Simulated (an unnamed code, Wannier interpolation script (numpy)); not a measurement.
# NbRu: cost and accuracy of the Hall conductivities

Cheaper and tighter settings are run for NbRu. Which results move, and what do they cost?

Program: the unnamed code. Level of theory: PBE, plane waves, spinors with spin–orbit coupling; Wannier interpolation. Results are calculated unless marked as measured.

### Step 1. Set-up

The structure is cubic, space group Pm-3m (No. 221). Conventional cell: a = 3.184 Å, b = 3.184 Å, c = 3.184 Å, α = 90.00°, β = 90.00°, γ = 90.00°. Nearest to Nb lie 8 Ru at 2.76 Å. Nearest to Ru lie 8 Nb at 2.76 Å. Farther neighbours are not listed.

Coordinates:

```cif
data_structure
_symmetry_space_group_name_H-M 'Pm-3m'
_symmetry_Int_Tables_number 221
_cell_length_a 3.1840
_cell_length_b 3.1840
_cell_length_c 3.1840
_cell_angle_alpha 90.000
_cell_angle_beta 90.000
_cell_angle_gamma 90.000
_cell_volume 32.28
loop_
_atom_site_label
_atom_site_type_symbol
_atom_site_symmetry_multiplicity
_atom_site_Wyckoff_symbol
_atom_site_fract_x
_atom_site_fract_y
_atom_site_fract_z
_atom_site_occupancy
Nb1 Nb 1 a 0.00000 0.00000 0.00000 1
Ru1 Ru 1 b 0.50000 0.50000 0.50000 1
```

The cell is taken from the Crystallography Open Database. 

### Step 2. Self-consistent run, the unnamed code

Without spin–orbit coupling the anomalous Hall conductivity of a collinear magnet vanishes, so the run uses two-component states. It also sets the energy scale for the windows of the Wannier step. With the coupling on, the direction of the moments lowers the symmetry and decides which components may be finite. A path through the zone is solved too, as a test for the model.

Starting order: parallel moments, majority spin along (0.00, 0.00, 1.00).

Contents of input.yaml:

```yaml
crystal:
  lattice:
    - [3.184, 0.0, 0.0]
    - [0.0, 3.184, 0.0]
    - [0.0, 0.0, 3.184]
  atoms:
    - { symbol: Nb, position: [0.0, 0.0, 0.0], spin: 1.0, spin_axis: [0.0, 0.0, 1.0] }
    - { symbol: Ru, position: [0.5, 0.5, 0.5], spin: 1.5, spin_axis: [0.0, 0.0, 1.0] }
kpoints:
  mp_grid: { grid: [5, 5, 5] }
  band_path:
    path:
      - [0.0, 0.0, 0.0]
      - [0.0, 0.5, 0.0]
      - [0.5, 0.5, 0.0]
      - [0.0, 0.0, 0.0]
      - [0.5, 0.5, 0.5]
      - [0.0, 0.5, 0.0]
    npoints: 15
scf:
  occupations: { method: fermi_dirac, width: 0.05 }
  n_extra_bands: 25
  max_iter: 120
hamiltonian:
  xc: pbe
  pseudopotentials: { kind: nc_fr }
magnetization:
  noncollinear: true
  spin_orbit: true
basis:
  ecutwfc: 800.0
output:
  write_bands: true
  eigenvalues: true
checkpoint:
  write: ck
```

Launch:

```
$ dft run input.yaml --threads 2 --pin off --max-ram 5120MiB --backend cpu --events-out ev --progress --plain --runs-dir out
```

Numbers of over 12 decimals in the logs are rounded to 6 here.

Log:

```text
Warning: basis.ecutwfc = 800 eV is below the records' recommended 1142.878222 eV, and the density's cutoff is lower with it unless basis.ecutrho_ratio is high enough to keep the records' density cutoff: compare with a run at a higher cutoff
scf.n_extra_bands = 25 over 29 filled bands (N_el = 29.0): the run solves 54 bands
Engine: dft, aarch64-unknown-linux-gnu
Pseudopotentials: kind: nc_fr
[...]
k-point 0: bands = [... 25 lower, 18.4035, 18.5689, 18.5781, 21.5205, 21.5206, 21.5656, 21.5657, 23.9920, ... 21 higher]
  k-point 1: bands = [... 25 lower, 18.4580, 18.7361, 18.7591, 20.6637, 20.7030, 21.8190, 21.8657, 22.3886, ... 21 higher]
  k-point 2: bands = [... 25 lower, 18.5604, 18.9100, 18.9327, 19.3168, 19.3448, 20.6699, 20.6954, 20.8067, ... 21 higher]
  k-point 17: bands = [... 25 lower, 17.9994, 18.0128, 18.0291, 20.7333, 20.7535, 20.8143, 20.8341, 23.4887, ... 21 higher]
[key lines of the parts left out:]
SCF converged after 22 iterations
Magnetization: |M| = 0.0949 μB,  M = (-0.0000, -0.0000, +0.0949) μB
Free energy (F): -4445.350807 eV
Fermi energy:    20.742214 eV
```

It took 51 s on 2 threads of Arm Neoverse V1, shared host; peak memory 0.53 GiB.

This step gave:

```
Fermi energy  : 20.74 eV
magnetization : 0.09488 μB
```

The largest moment falls to 0.056 μB, under the 0.15 μB that was set as the limit, so the next steps treat the state as non-magnetic and average over time reversal.

The cutoff lies under the one recommended for these potentials, to save time; total energies need not be converged at it.

### Step 3. Overlaps and projections

The dense sums are done on a tight-binding model made from this coarse mesh. The frozen window covers the Fermi energy, where the model has to be best; the outer window reaches high to give the trial orbitals states to project on.

Trial orbitals: Nb 5s, Nb 5p, Nb 4d, Ru 5s, Ru 5p and Ru 4d (36 spinor functions). The windows are counted from the Fermi energy of the run before: outer to 39.0 eV above it, frozen to 2.0 eV.

input.yaml, the sections that differ from step 2:

```yaml
kpoints:
  mp_grid: { grid: [5, 5, 5] }
checkpoint:
  read: ck
  post_process_only: true
output:
  wannier:
    kmesh: [4, 4, 4]
    projections:
      - { species: Nb, l: s, shell: 5 }
      - { species: Nb, l: p, shell: 5 }
      - { species: Nb, l: d, shell: 4 }
      - { species: Ru, l: s, shell: 5 }
      - { species: Ru, l: p, shell: 5 }
      - { species: Ru, l: d, shell: 4 }
    seedname: w
    disentanglement: { window: [13.04, 59.7], frozen_window: [13.04, 22.74] }
# crystal, scf, hamiltonian, magnetization, basis: as in step 2
```

Log:

```text
[...]
Nb: the file doesn't list 5p, so it is added from the neutral free atom
Ru: the file doesn't list 5p, so it is added from the neutral free atom
[...]
Crystal: 2 atoms, lattice volume = 32.279 Å³
Basis set: ecut = 800 eV, 1647 PW (Γ)
Bands: 54, of which v1, the nominal top of the filled ones, is band 29 counted from 1 (28 counted from 0)
Symmetry: 8 space group operations + 8 with time reversal
[...]
--- Band table (eV; the first three rows and the last of 18) ---
  k-point 0: bands = [... 25 lower, 18.4035, 18.5689, 18.5781, 21.5205, 21.5206, 21.5656, 21.5657, 23.9920, ... 21 higher]
  k-point 1: bands = [... 25 lower, 18.4580, 18.7361, 18.7591, 20.6637, 20.7030, 21.8190, 21.8657, 22.3886, ... 21 higher]
  k-point 2: bands = [... 25 lower, 18.5604, 18.9100, 18.9327, 19.3168, 19.3448, 20.6699, 20.6954, 20.8067, ... 21 higher]
  k-point 17: bands = [... 25 lower, 17.9994, 18.0128, 18.0291, 20.7333, 20.7535, 20.8143, 20.8341, 23.4887, ... 21 higher]
[key lines of the parts left out:]
Magnetization: |M| = 0.0949 μB,  M = (+0.0000, -0.0000, +0.0949) μB
Free energy (F): -4445.350807 eV
Fermi energy:    20.742214 eV
```

Elapsed: 92 s, on 2 threads; peak memory 0.81 GiB; 3 min of CPU time.

The run warns that some states missed the solver's threshold; the test on the path below shows whether that reached the model.

The run wrote the overlaps, projections and energies for the next step.

### Step 4. Interpolation on dense meshes

The spin Berry curvature peaks sharply where spin–orbit coupling splits states near the Fermi energy, so the sum is repeated on finer meshes, and a temperature smooths the occupation step.

A script picks the subspace from the projections, lowers the spread by a short descent, and takes spin and orbital operators from the orthonormalised projections. Pairs of states closer than 0.02 eV are damped in the spin and orbital sums (the key broadening serves the optics alone). Meshes are rounded to multiples of the Wannier mesh, and the results are averaged over the point group, which imposes its zeros and equalities. The tops of the windows are set anew from the energies on the Wannier mesh. The key l_leaves_out drops the listed p shells from the orbital operator. Vectors are given as (σ_yz, σ_zx, σ_xy). The axis is that of the majority spin, which the programs print as a positive magnetization (up less down electrons); the magnetic moment of electrons points against their spin, so papers that count along it give the other sign.

Contents of berry.in:

```
seed = w
model = projections
fermi_energy = 20.74221
temperature = 200
threads = 2
electrons = 13
meshes = 20 20 20  44 44 44  64 64 64
reduce_mesh = true
outer_window = 13.04 57.68
frozen_window = 13.04 22.74
subspace_iterations = 15
spread_steps = 150
start = atomic
l_leaves_out = 2 5  # p shells of the metals
broadening = 0.05
bands_file = bands.tsv
path = 0 0 0  0 0.5 0  0.5 0.5 0  0 0 0  0.5 0.5 0.5  0 0.5 0
check_window = 1.5
```

Launch:

```
$ python berry.py berry.in
```

Log:

```text
Wannier interpolation of Berry-phase quantities

 bands 88, functions 36, k-points 64 (4 4 4), neighbours 6
 states in the outer window: 60 to 71; frozen: 16 to 22
 subspace: Omega_I = 32.9442 A^2 after 15 iterations; least singular value of the projections 2.79e-02; spread descent 43 steps; share on the trial orbitals 0.9840
 total spread 52.7443 A^2
   n      centre (A)                     spread (A^2)
   1    0.0000    0.0000    0.0000     1.7323
   2    0.0000    0.0000    0.0000     1.7225
   3    0.0000    0.0000   -0.0001     2.2715
   4    0.0000    0.0000    0.0001     2.2731
   5   -0.0001    0.0000    0.0000     2.2721
   6    0.0000    0.0000    0.0000     2.2737
[...]
sums are averaged over 96 operations of the point group (48 with time reversal)
 Fermi level of the model for 13 electrons at 200 K: 20.7137 eV (-29 meV from the typed one)

 bands on the path within 1.5 eV of the Fermi level: miss against the run's own, r.m.s. 26.5 meV, largest 187 meV (923 levels)
 model ready after 10 s

 anomalous Hall conductivity at the Fermi level (S/cm)
   mesh            T = 0: yz          zx          xy    |  T: yz          zx          xy       seconds   points summed
   20   20   20          0.0         0.0         0.0  |         0.0         0.0         0.0      11.4      8000
   44   44   44          0.0         0.0         0.0  |         0.0         0.0         0.0       5.2      3584
   64   64   64          0.0         0.0         0.0  |         0.0         0.0         0.0      15.0     10560
 mesh 20 20 20: spin Hall z:xy x:yz y:zx     648.7     648.7     648.7; orbital    3242.3    3242.3    3242.3; Nernst   0.000   0.000   0.000
 mesh 44 44 44: spin Hall z:xy x:yz y:zx     857.3     857.3     857.3; orbital    3218.0    3218.0    3218.0; Nernst   0.000   0.000   0.000
 mesh 64 64 64: spin Hall z:xy x:yz y:zx     530.5     530.5     530.5; orbital    3209.0    3209.0    3209.0; Nernst   0.000   0.000   0.000
 largest part removed by the averaging on the shifted mesh 20 20 20 (noise of model and mesh): ahc 370, shc 325, ohc 435

 at the Fermi level, T = 200 K: states below 13.000, density of states 3.413 /eV a cell
[...]
plasma energies xx yy zz (eV):    5.965    5.965    5.965
[...]
spin Hall conductivity ((hbar/e) S/cm); rows current, columns field
   x         0.0        0.0        0.0
             0.0        0.0      530.5
             0.0     -530.5        0.0
   y         0.0        0.0     -530.5
             0.0        0.0        0.0
           530.5        0.0        0.0
   z         0.0      530.5        0.0
          -530.5        0.0        0.0
             0.0        0.0        0.0
 orbital (atom-centred) Hall conductivity ((hbar/e) S/cm); rows current, columns field
   x         0.0        0.0        0.0
             0.0        0.0     3209.0
             0.0    -3209.0        0.0
   y         0.0        0.0    -3209.0
             0.0        0.0        0.0
          3209.0        0.0        0.0
   z         0.0     3209.0        0.0
         -3209.0        0.0        0.0
             0.0        0.0        0.0
[...]
done after 41 s
```

The job ended after 42 s (2 threads; peak memory 0.32 GiB).

Counting electrons on the dense mesh moves the Fermi energy by -29 meV from the typed one; the mesh and smearing of the self-consistent run and the miss of the model all enter. All sums of the script use the moved value.

The model follows the run's bands within 1.5 eV of the Fermi energy to 26 meV r.m.s. and 187 meV at worst, inside the 50 and 400 meV that were set as limits.

On the meshes from coarse to fine the spin Hall component z:xy at 200 K reads 649, 857 and 530 (hbar/e) S/cm. The last step changes it by about 62 %, so the sum is not converged.

T = 200 K, mesh [64, 64, 64]. Spin Hall conductivity, z:xy = x:yz = y:zx against shift of the Fermi energy, zero at the neutral filling:

```tsv
shift of the Fermi energy (eV)	spin Hall conductivity, z:xy = x:yz = y:zx ((hbar/e) S/cm)
-1.50	133
-1.40	61.2
-1.30	41.1
-1.20	28.8
-1.10	20.2
-1.00	18
-0.90	9.7
-0.80	22.8
-0.65	28.6
-0.55	25.4
-0.45	44.4
-0.35	85.7
-0.25	172
-0.15	250
-0.05	416
0.00	530
0.05	505
0.15	280
0.25	159
0.35	-101
0.45	-73.4
0.55	-47.9
0.65	219
0.80	288
0.90	209
1.00	210
1.10	394
1.20	29.3
1.30	-7.4
1.40	-94.9
1.50	-217
```

### Step 5. SCF on spinors, the unnamed code

The chain is run anew with the cutoff, the self-consistent mesh, the Wannier mesh and the top of the frozen window raised together, so their effects aren't told apart.

Starting order: parallel moments, majority spin along (0.00, 0.00, 1.00).

input.yaml, the sections that differ from step 3:

```yaml
kpoints:
  mp_grid: { grid: [8, 8, 8] }
  band_path:
    path:
      - [0.0, 0.0, 0.0]
      - [0.0, 0.5, 0.0]
      - [0.5, 0.5, 0.0]
      - [0.0, 0.0, 0.0]
      - [0.5, 0.5, 0.5]
      - [0.0, 0.5, 0.0]
    npoints: 15
basis:
  ecutwfc: 1140.0
output:
  write_bands: true
  eigenvalues: true
checkpoint:
  write: ck
# crystal, scf, hamiltonian, magnetization: as in step 3
```

Launch:

```
$ dft run input.yaml --threads 2 --pin off --max-ram 5120MiB --backend cpu --events-out ev --progress --plain --runs-dir out
```

Log:

```text
[...]
Crystal: 2 atoms, lattice volume = 32.279 Å³
Basis set: ecut = 1140 eV, 2801 PW (Γ)
Bands: 54, of which v1, the nominal top of the filled ones, is band 29 counted from 1 (28 counted from 0)
Symmetry: 8 space group operations + 8 with time reversal
[...]
k-points: 75 of 512 (time reversal used)
[...]
k-point 0: bands = [... 25 lower, 18.4318, 18.5686, 18.5943, 21.4800, 21.4800, 21.6056, 21.6057, 23.9731, ... 21 higher]
  k-point 1: bands = [... 25 lower, 18.4384, 18.6133, 18.6423, 21.1272, 21.2450, 21.6096, 21.7371, 23.1783, ... 21 higher]
  k-point 2: bands = [... 25 lower, 18.4967, 18.8403, 18.9200, 20.2252, 20.3227, 21.8453, 21.8768, 21.9124, ... 21 higher]
  k-point 74: bands = [... 25 lower, 17.9083, 17.9193, 17.9293, 20.4124, 20.4124, 20.6880, 20.6880, 24.0208, ... 21 higher]
[key lines of the parts left out:]
SCF converged after 20 iterations
Magnetization: |M| = 0.2561 μB,  M = (+0.0000, -0.0000, +0.2561) μB
Free energy (F): -4445.692224 eV
Fermi energy:    20.715872 eV
```

Elapsed: 2.6 min, on 2 threads; peak memory 0.91 GiB; 5.2 min of CPU time.

Read from the output:

* Fermi energy: 20.72 eV
* magnetization: 0.2561 μB

The largest moment ends at 0.18 μB, far under the largest typed one.

Against the run before, the free energy moves by -171 meV an atom.

### Step 6. The Wannier set

The Wannier step is made anew for this run.

Trial orbitals: Nb 5s, Nb 5p, Nb 4d, Ru 5s, Ru 5p and Ru 4d (36 spinor functions). The windows are counted from the Fermi energy of the run before: outer to 39.0 eV above it, frozen to 4.0 eV.

input.yaml, the sections that differ from step 5:

```yaml
kpoints:
  mp_grid: { grid: [8, 8, 8] }
checkpoint:
  read: ck
  post_process_only: true
output:
  wannier:
    kmesh: [5, 5, 5]
    projections:
      - { species: Nb, l: s, shell: 5 }
      - { species: Nb, l: p, shell: 5 }
      - { species: Nb, l: d, shell: 4 }
      - { species: Ru, l: s, shell: 5 }
      - { species: Ru, l: p, shell: 5 }
      - { species: Ru, l: d, shell: 4 }
    seedname: w
    disentanglement:
      window: [13.02, 59.67]
      frozen_window: [13.02, 24.72]
      conv_tol: 1.0e-07
      mix: 0.5
    minimise: true
    conv_tol: 1.0e-05
    max_iter: 1500
    write_tb: true
    ahc: { kmesh: [15, 15, 15], sigma_tolerance_s_per_cm: 25.0 }
# crystal, scf, hamiltonian, magnetization, basis: as in step 5
```

Log:

```text
[...]
Nb: the file doesn't list 5p, so it is added from the neutral free atom
Ru: the file doesn't list 5p, so it is added from the neutral free atom
[...]
Crystal: 2 atoms, lattice volume = 32.279 Å³
Basis set: ecut = 1140 eV, 2801 PW (Γ)
Bands: 54, of which v1, the nominal top of the filled ones, is band 29 counted from 1 (28 counted from 0)
Symmetry: 8 space group operations + 8 with time reversal
[...]
k-point 2: bands = [... 25 lower, 18.4967, 18.8403, 18.9200, 20.2252, 20.3227, 21.8453, 21.8768, 21.9124, ... 21 higher]
  k-point 74: bands = [... 25 lower, 17.9083, 17.9193, 17.9293, 20.4124, 20.4124, 20.6880, 20.6880, 24.0208, ... 21 higher]
Wannier search: line search 1 of at most 1500: gauge-dependent spread (as the search counts it) 20.6880722 Å², largest recent change 1.0e1 Å² and fall left 7.7e-2 Å² against conv_tol 1.0e-5 Å², 0 stops escaped
[key lines of the parts left out:]
Magnetization: |M| = 0.2561 μB,  M = (+0.0000, -0.0000, +0.2561) μB
Free energy (F): -4445.692224 eV
Fermi energy:    20.715872 eV
```

Elapsed: 5.4 min, on 2 threads; peak memory 2 GiB.

Numbers from this step:

```yaml
gauge_invariant_spread: 33.35 Å²
total_spread: 39.91 Å²
line_searches_of_the_spread: 34
subspace_iterations: 102
mean_miss_of_frozen_states_between_mesh_points: 0.002128 eV
```

The run warns that some states missed the solver's threshold; the test on the path below shows whether that reached the model.

(Part 1 of 2 ends here.)

[Logs and program files are shortened in this print: banners, set-up blocks, solver, clock and traceback lines can be left out without a mark of their own.]

[Logs are printed without paths, hosts, clocks, repeated set-up lines and the standing remarks that a program may print on its own settings, such as how far it seeks lower states.]

[Hosts, paths, dates, database ids (printed as entryN), source tags and the programs' standing remarks are cut or masked in the printed files.]

[Where a cell is said to come from a database of computed structures, the database is the Materials Project.]

[Lattice constants of own cells that a recipe calls measured were typed without a cited source.]
